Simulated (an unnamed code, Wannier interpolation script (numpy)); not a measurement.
**MnGa: Hall response at cheaper and tighter settings**

Aim: repeat the whole chain for MnGa with tighter settings, and see what each step buys.

Program: the unnamed code. Level of theory: PBE, plane waves, spinors with spin–orbit coupling; Wannier interpolation. Results are calculated unless marked as measured.

## 1. Set-up

The structure is hexagonal, space group P-6m2 (No. 187). The conventional cell has a = 2.747 Å, b = 2.747 Å, c = 4.119 Å, α = 90.00°, β = 90.00°, γ = 120.00°. Nearest to Mn lie 6 Ga at 2.60 Å and 6 Mn at 2.75 Å. Nearest to Ga lie 6 Mn at 2.60 Å and 6 Ga at 2.75 Å. Farther neighbours are not listed.

Coordinates:

```cif
data_structure
_symmetry_space_group_name_H-M 'P 1'
_symmetry_Int_Tables_number 1
_cell_length_a 2.7474
_cell_length_b 2.7474
_cell_length_c 4.1188
_cell_angle_alpha 90.000
_cell_angle_beta 90.000
_cell_angle_gamma 120.000
_cell_volume 26.92
loop_
_atom_site_label
_atom_site_type_symbol
_atom_site_fract_x
_atom_site_fract_y
_atom_site_fract_z
_atom_site_occupancy
Mn1 Mn 0.00000 0.00000 0.00000 1
Ga2 Ga 0.33333 0.66667 0.50000 1
```

The cell is taken from the Materials Project. The cell comes from a database of computed structures and need not be a phase that has been made.

## 2. The state with spin–orbit coupling, the unnamed code

Anomalous and spin Hall currents need spin–orbit coupling here, so the states are spinors from the start. The run fixes the density and the energy scale for the windows of the Wannier step. With the coupling on, the direction of the moments lowers the symmetry and decides which components may be finite. A path through the zone is solved too, as a test for the model.

Starting order: parallel moments, majority spin along (0.00, 0.00, 1.00).

The input, input.yaml:

```yaml
crystal:
  lattice:
    - [2.7474042958, 0.0, 0.0]
    - [-1.3737021479, 2.3793219146, 0.0]
    - [0.0, 0.0, 4.118838]
  atoms:
    - { symbol: Mn, position: [0.0, 0.0, 0.0], spin: 3.5, spin_axis: [0.0, 0.0, 1.0] }
    - { symbol: Ga, position: [0.33333333, 0.66666667, 0.5] }
kpoints:
  mp_grid: { grid: [7, 7, 4] }
  band_path:
    path:
      - [0.0, 0.0, 0.0]
      - [0.5, 0.0, 0.0]
      - [0.3333333333, 0.3333333333, 0.0]
      - [0.0, 0.0, 0.0]
      - [0.0, 0.0, 0.5]
      - [0.5, 0.0, 0.5]
    npoints: 15
scf:
  occupations: { method: fermi_dirac, width: 0.05 }
  n_extra_bands: 18
  max_iter: 120
hamiltonian:
  xc: pbe
  pseudopotentials: { kind: nc_fr }
magnetization:
  noncollinear: true
  spin_orbit: true
basis:
  ecutwfc: 910.0
output:
  write_bands: true
  eigenvalues: true
checkpoint:
  write: ck
```

On the command line:

```
$ dft run input.yaml --threads 2 --pin off --max-ram 5120MiB --backend cpu --events-out ev --progress --plain --runs-dir out
```

Numbers of over 12 decimals in the logs are rounded to 6 here.

The program printed:

```text
Warning: basis.ecutwfc = 910 eV is below the records' recommended 1306.14654 eV, and the density's cutoff is lower with it unless basis.ecutrho_ratio is high enough to keep the records' density cutoff: compare with a run at a higher cutoff
scf.n_extra_bands = 18 over 28 filled bands (N_el = 28.0): the run solves 46 bands
Engine: dft, aarch64-unknown-linux-gnu
Pseudopotentials: kind: nc_fr
[...]
k-point 0: bands = [... 24 lower, 14.3271, 14.4171, 15.0516, 15.1006, 16.4224, 16.5040, 17.8129, 17.8639, ... 14 higher]
  k-point 1: bands = [... 24 lower, 14.4465, 14.9850, 15.0650, 15.0749, 16.4605, 16.5432, 17.7637, 17.8123, ... 14 higher]
  k-point 2: bands = [... 24 lower, 14.4826, 14.9970, 15.0536, 15.2829, 16.5049, 16.5888, 17.7363, 17.7843, ... 14 higher]
  k-point 35: bands = [... 24 lower, 14.2174, 14.7364, 14.7856, 15.3476, 15.3567, 16.6503, 18.2026, 18.2619, ... 14 higher]
[key lines of the parts left out:]
SCF converged after 17 iterations
Magnetization: |M| = 2.1767 μB,  M = (-0.0000, +0.0000, +2.1767) μB
Free energy (F): -5043.406666 eV
Fermi energy:    15.975117 eV
```

It took 33 s on 2 threads of Arm Neoverse V2, shared host; peak memory 0.51 GiB.

Read from the output:

| Quantity | Value |
| --- | --- |
| Fermi energy | 15.98 eV |
| magnetization | 2.177 μB |

The run ends ferromagnetic, in the typed pattern.

The cutoff lies under the one recommended for these potentials, to save time; total energies need not be converged at it.

## 3. The Wannier set

Hall sums need up to millions of k-points, far too many to solve directly. Wannier functions carry the Hamiltonian from a coarse mesh to any point. States in the frozen window are kept exactly on the mesh, and the wide outer window gives the s and p orbitals states to project on.

Trial orbitals: Mn 4s, Mn 4p, Mn 3d, Ga 4s and Ga 4p (26 spinor functions). The windows are counted from the Fermi energy of the run before: outer to 44.0 eV above it, frozen to 2.0 eV.

input.yaml, the sections that differ from step 2:

```yaml
kpoints:
  mp_grid: { grid: [7, 7, 4] }
checkpoint:
  read: ck
  post_process_only: true
output:
  wannier:
    kmesh: [5, 5, 3]
    projections:
      - { species: Mn, l: s, shell: 4 }
      - { species: Mn, l: p, shell: 4 }
      - { species: Mn, l: d, shell: 3 }
      - { species: Ga, l: s, shell: 4 }
      - { species: Ga, l: p, shell: 4 }
    seedname: w
    disentanglement:
      window: [4.46, 59.94]
      frozen_window: [4.46, 17.98]
      conv_tol: 1.0e-07
      mix: 1.0
    minimise: true
    conv_tol: 1.0e-05
    max_iter: 1500
    write_tb: true
    ahc: { kmesh: [20, 20, 12], sigma_tolerance_s_per_cm: 50.0 }
# crystal, scf, hamiltonian, magnetization, basis: as in step 2
```

The program printed:

```text
[...]
Mn: the file doesn't list 4p, so it is added from the neutral free atom
[...]
Crystal: 2 atoms, lattice volume = 26.925 Å³
Basis set: ecut = 910 eV, 1689 PW (Γ)
Bands: 46, of which v1, the nominal top of the filled ones, is band 28 counted from 1 (27 counted from 0)
Symmetry: 6 space group operations + 6 with time reversal
[...]
k-points: 36 of 196 (time reversal used)
[...]
WARN: <dir> 20 periodic images of 20 elements of H(R) lie 4.88e-4 to 1.95e-3 Å beyond their element's nearest image, near the 9.77e-4 Å window within which an element is shared among its images; whether they share it moves the interpolated H(k) by 4.2e-3 eV (Frobenius norm, root mean square over the Brillouin zone); at the model's own mesh points H(k) does not change
[key lines of the parts left out:]
Magnetization: |M| = 2.1767 μB,  M = (+0.0000, -0.0000, +2.1767) μB
Free energy (F): -5043.406666 eV
Fermi energy:    15.975117 eV
```

The job ended after 80 s (2 threads; peak memory 0.75 GiB; 2.6 min of CPU time).

This step gave:

| Property | Result |
| --- | --- |
| gauge-invariant spread | 17.59 Å² |
| total spread | 22.26 Å² |
| line searches of the spread | 132 |
| subspace iterations | 621 |
| mean miss of frozen states between mesh points | 0.01212 eV |

The run warns that some states missed the solver's threshold; the test on the path below shows whether that reached the model.

## 4. Sums over the zone

The Berry curvature peaks sharply where spin–orbit coupling splits states near the Fermi energy, so the sum is repeated on finer meshes, and a temperature smooths the occupation step.

A script picks the subspace from the projections, lowers the spread by a short descent, and takes spin and orbital operators from the orthonormalised projections. Pairs of states closer than 0.02 eV are damped in the spin and orbital sums (the key broadening serves the optics alone). Meshes are rounded to multiples of the Wannier mesh, and the results are averaged over the point group, which imposes its zeros and equalities. The tops of the windows are set anew from the energies on the Wannier mesh. Vectors are given as (σ_yz, σ_zx, σ_xy). The axis is that of the majority spin, which the programs print as a positive magnetization (up less down electrons); the magnetic moment of electrons points against their spin, so papers that count along it give the other sign.

The input, berry.in:

```
seed = w
model = projections
fermi_energy = 15.97512
temperature = 100
threads = 2
electrons = 10
moments = -0.000 0.000 2.165  -0.000 -0.000 -0.058
meshes = 25 25 15  50 50 30  75 75 45
reduce_mesh = true
outer_window = 4.46 58.38
frozen_window = 4.46 17.98
subspace_iterations = 15
spread_steps = 150
start = atomic
broadening = 0.1
plane = -0.5 -0.5 -0.0  1 0 0  0 1 0
plane_points = 61
node_window = 0.2
node_mesh = 14
tight_binding_limit = true
bands_file = bands.tsv
path = 0 0 0  0.5 -0 0  0.33333333 0.33333333 0  0 0 0  0 0 0.5  0.5 -0 0.5
check_window = 1.5
```

On the command line:

```
$ python berry.py berry.in
```

The program printed:

```text
Wannier interpolation of Berry-phase quantities

 bands 82, functions 26, k-points 75 (5 5 3), neighbours 8
 states in the outer window: 52 to 63; frozen: 12 to 14
 subspace: Omega_I = 17.9567 A^2 after 15 iterations; least singular value of the projections 1.02e-01; spread descent 150 steps; share on the trial orbitals 0.9844
 total spread 23.3311 A^2
   n      centre (A)                     spread (A^2)
   1   -0.3414    0.3528    0.3876     0.9399
   2    0.3369    0.3965    0.3845     0.9529
   3   -0.1506    0.3890   -0.4729     0.9321
   4    0.1394    0.3850   -0.5084     0.9590
   5    0.5869    0.2704    0.2250     1.0040
   6   -0.5878    0.2775    0.2782     1.0005
[...]
sums are averaged over 12 operations of the point group (6 with time reversal)
 Fermi level of the model for 10 electrons at 100 K: 15.9315 eV (-44 meV from the typed one)

 bands on the path within 1.5 eV of the Fermi level: miss against the run's own, r.m.s. 45.6 meV, largest 306 meV (795 levels)
 model ready after 12 s

 anomalous Hall conductivity at the Fermi level (S/cm)
   mesh            T = 0: yz          zx          xy    |  T: yz          zx          xy       seconds   points summed
   25   25   15          0.0         0.0      -472.9  |         0.0         0.0      -425.1       5.2      9375
   50   50   30          0.0         0.0      -277.4  |         0.0         0.0      -273.4       5.5      9900
   75   75   45          0.0         0.0      -285.7  |         0.0         0.0      -291.8      15.1     27600
 mesh 25 25 15: spin Hall z:xy x:yz y:zx     -32.0      28.8     -49.9; orbital    2849.4    1062.9    2160.9; Nernst   0.000   0.000  -0.594
 mesh 50 50 30: spin Hall z:xy x:yz y:zx     -29.0     -20.0      28.6; orbital    2757.7    1066.8    2107.7; Nernst   0.000   0.000   0.244
 mesh 75 75 45: spin Hall z:xy x:yz y:zx     -41.6       1.0      -7.7; orbital    2780.3    1088.1    2137.4; Nernst   0.000   0.000   0.570
 without the off-diagonal position elements, mesh 50 50 30, at T:         0.0         0.0      -274.9
 largest part removed by the averaging on the shifted mesh 25 25 15 (noise of model and mesh): ahc 14, shc 53, ohc 126

 at the Fermi level, T = 100 K: states below 9.998, density of states 2.206 /eV a cell
 anomalous Nernst conductivity yz zx xy (A/(m K)):     0.000     0.000     0.570
 plasma energies xx yy zz (eV):    4.403    4.403    5.725
 spin moment of the model (muB):    0.000    0.000    2.205
 orbital moment about the atoms (muB):   0.0000   0.0000   0.0181
 spin Hall conductivity ((hbar/e) S/cm); rows current, columns field
   x         0.0        0.0        0.0
             0.0        0.0        1.0
             0.0        7.7        0.0
   y         0.0        0.0       -1.0
             0.0        0.0        0.0
            -7.7        0.0        0.0
   z         0.0      -41.6        0.0
            41.6        0.0        0.0
             0.0        0.0        0.0
 orbital (atom-centred) Hall conductivity ((hbar/e) S/cm); rows current, columns field
   x         0.0        0.0        0.0
             0.0        0.0     1088.1
             0.0    -2137.4        0.0
   y         0.0        0.0    -1088.1
             0.0        0.0        0.0
          2137.4        0.0        0.0
   z         0.0     2780.3        0.0
         -2780.3        0.0        0.0
             0.0        0.0        0.0
[...]
curvature map on 61 x 61 points: largest |Omega| x y z (A^2)        0.3        0.3       13.9

 touching points of neighbouring bands within 0.2 eV: 21 found (4 s; the search isn't exhaustive)
    k (fractional)              lower band  E-EF (eV)  Chern number
  -0.1816  -0.4088  -0.2529       10       0.199       -1
  -0.4293  -0.2884  -0.1403       10       0.141 line or unresolved
  -0.4959   0.0237   0.2291       10       0.171       +1
  -0.4311  -0.2857   0.1404       10       0.138 line or unresolved
   0.0230  -0.4846   0.2304       10       0.162       +1
   0.2560   0.2527  -0.2815       10      -0.063 line or unresolved
  -0.2863  -0.4304   0.1385       10       0.136 line or unresolved
  -0.2852  -0.2831   0.1449       10       0.145 line or unresolved
  -0.2840  -0.4259  -0.1339       10       0.141 line or unresolved
   0.4930   0.2529   0.2837       10      -0.079 line or unresolved
   0.2543   0.4931   0.2825       10      -0.070 line or unresolved
  -0.2890  -0.2836  -0.1389       10       0.142 line or unresolved
   0.2538   0.2553   0.2834       10      -0.080 line or unresolved
   0.0030   0.3764  -0.2780       10      -0.077 line or unresolved
   0.3675   0.0037  -0.2804       10      -0.113 line or unresolved
   0.2523   0.4927  -0.2824       10      -0.079 line or unresolved
   0.4942   0.2532  -0.2787       10      -0.058 line or unresolved
   0.4637   0.4794   0.2361       10       0.151       +1
  -0.3570   0.0013  -0.2815       10      -0.170 line or unresolved
   0.0011  -0.3733  -0.2802       10      -0.097 line or unresolved
  -0.3939   0.3906  -0.2754       10      -0.023 line or unresolved

 done after 48 s
```

It took 48 s on 2 threads; peak memory 0.35 GiB; 80 s of CPU time.

Counting electrons on the dense mesh moves the Fermi energy by -44 meV from the typed one; the mesh and smearing of the self-consistent run and the miss of the model all enter. All sums of the script use the moved value.

The model follows the run's bands within 1.5 eV of the Fermi energy to 46 meV r.m.s. and 306 meV at worst, inside the 50 and 400 meV that were set as limits.

On the meshes from coarse to fine the Hall conductivity along the spin axis at 100 K reads -425, -273 and -292 S/cm. The last step changes it by about 6 %.

On the meshes from coarse to fine the spin Hall component z:xy at 100 K reads -32, -29 and -42 (hbar/e) S/cm. The last step changes it by about 30 %, so the sum is not converged.

T = 100 K, mesh [75, 75, 45]. Table of anomalous Hall conductivity, xy by shift of the Fermi energy, zero at the neutral filling:

```
shift of the Fermi energy (eV)  anomalous Hall conductivity, xy (S/cm)
                         -1.50                                     785
                         -1.40                                     396
                         -1.35                                     399
                         -1.25                                     134
                         -1.20                                    87.6
                         -1.10                                    -180
                         -1.00                                    -152
                         -0.95                                    -336
                         -0.85                                    -561
                         -0.75                                    -269
                         -0.70                                    -215
                         -0.60                                    -188
                         -0.55                                   -69.8
                         -0.45                                    -148
                         -0.35                                    -185
                         -0.30                                    -185
                         -0.20                                    -183
                         -0.10                                    -205
                         -0.05                                    -236
                          0.00                                    -292
                          0.05                                    -369
                          0.10                                    -421
                          0.20                                    -354
                          0.30                                    -282
                          0.35                                    -331
                          0.45                                    -566
                          0.55                                   -1134
                          0.60                                   -1172
                          0.70                                    -568
                          0.75                                    -437
                          0.85                                    -318
                          0.95                                    -267
                          1.00                                    -265
                          1.10                                    -272
                          1.20                                    -378
                          1.25                                    -227
                          1.35                                    -323
                          1.40                                    -343
                          1.50                                    -429
```

T = 100 K, mesh [75, 75, 45]. Spin Hall conductivity, z:xy against shift of the Fermi energy, zero at the neutral filling:

shift of the Fermi energy (eV), spin Hall conductivity, z:xy ((hbar/e) S/cm) and a bar from the least value:
```
    -1.50       -520 
    -1.40       -263 ############
    -1.35       -208 ##############
    -1.25        -98 ###################
    -1.20       -108 ###################
    -1.10        -94 ###################
    -1.00        -57 #####################
    -0.95         29 #########################
    -0.85        146 ##############################
    -0.75          0 #######################
    -0.70        -34 ######################
    -0.60        -91 ###################
    -0.55        -67 ####################
    -0.45         28 #########################
    -0.35        -50 #####################
    -0.30        -42 ######################
    -0.20        -30 ######################
    -0.10        -35 ######################
    -0.05        -47 #####################
     0.00        -42 ######################
     0.05        -10 #######################
     0.10        -16 #######################
     0.20        -41 ######################
     0.30        -50 #####################
     0.35        -54 #####################
     0.45        -88 ###################
     0.55       -253 ############
     0.60       -245 ############
     0.70        -46 #####################
     0.75         -2 #######################
     0.85         25 #########################
     0.95         18 ########################
     1.00         47 ##########################
     1.10         33 #########################
     1.20         48 ##########################
     1.25         25 #########################
     1.35         30 #########################
     1.40        -25 ######################
     1.50        -35 ######################
```

## 5. SCF on spinors, the unnamed code

The chain is run anew with the cutoff, the self-consistent mesh, the Wannier mesh and the top of the frozen window raised together, so their effects aren't told apart.

Starting order: parallel moments, majority spin along (0.00, 0.00, 1.00).

input.yaml, the sections that differ from step 3:

```yaml
kpoints:
  mp_grid: { grid: [9, 9, 5] }
  band_path:
    path:
      - [0.0, 0.0, 0.0]
      - [0.5, 0.0, 0.0]
      - [0.3333333333, 0.3333333333, 0.0]
      - [0.0, 0.0, 0.0]
      - [0.0, 0.0, 0.5]
      - [0.5, 0.0, 0.5]
    npoints: 15
basis:
  ecutwfc: 1040.0
output:
  write_bands: true
  eigenvalues: true
checkpoint:
  write: ck
# crystal, scf, hamiltonian, magnetization: as in step 3
```

On the command line:

```
$ dft run input.yaml --threads 2 --pin off --max-ram 5120MiB --backend cpu --events-out ev --progress --plain --runs-dir out
```

The program printed:

```text
[...]
Crystal: 2 atoms, lattice volume = 26.925 Å³
Basis set: ecut = 1040 eV, 2031 PW (Γ)
Bands: 46, of which v1, the nominal top of the filled ones, is band 28 counted from 1 (27 counted from 0)
Symmetry: 6 space group operations + 6 with time reversal
[...]
k-points: 57 of 405 (time reversal used)
[...]
k-point 0: bands = [... 24 lower, 14.3642, 14.4545, 15.0774, 15.1264, 16.3390, 16.4210, 17.7582, 17.8094, ... 14 higher]
  k-point 1: bands = [... 24 lower, 14.4697, 14.8690, 15.0665, 15.1067, 16.3600, 16.4428, 17.7291, 17.7783, ... 14 higher]
  k-point 2: bands = [... 24 lower, 14.4936, 15.0170, 15.0765, 15.2381, 16.3927, 16.4770, 17.6822, 17.7306, ... 14 higher]
  k-point 56: bands = [... 24 lower, 14.1792, 14.3977, 14.5772, 15.4535, 15.7488, 17.0473, 17.6042, 17.6603, ... 14 higher]
[key lines of the parts left out:]
SCF converged after 17 iterations
Magnetization: |M| = 2.1002 μB,  M = (-0.0000, +0.0000, +2.1002) μB
Free energy (F): -5044.009182 eV
Fermi energy:    15.911889 eV
```

The job ended after 57 s (2 threads; peak memory 0.62 GiB; 1.9 min of CPU time).

This step gave:

```
Fermi energy  : 15.91 eV
magnetization : 2.100 μB
```

The run ends ferromagnetic, in the typed pattern.

Against the run before, the free energy moves by -301 meV an atom.

(Part 1 of 3 ends here.)

[Logs and program files are shortened in this print: banners, set-up blocks, solver, clock and traceback lines can be left out without a mark of their own.]

[Logs are printed without paths, hosts, clocks, repeated set-up lines and the standing remarks that a program may print on its own settings, such as how far it seeks lower states.]

[Hosts, paths, dates, database ids (printed as entryN), source tags and the programs' standing remarks are cut or masked in the printed files.]

[Where a cell is said to come from a database of computed structures, the database is the Materials Project.]

[Lattice constants of own cells that a recipe calls measured were typed without a cited source.]
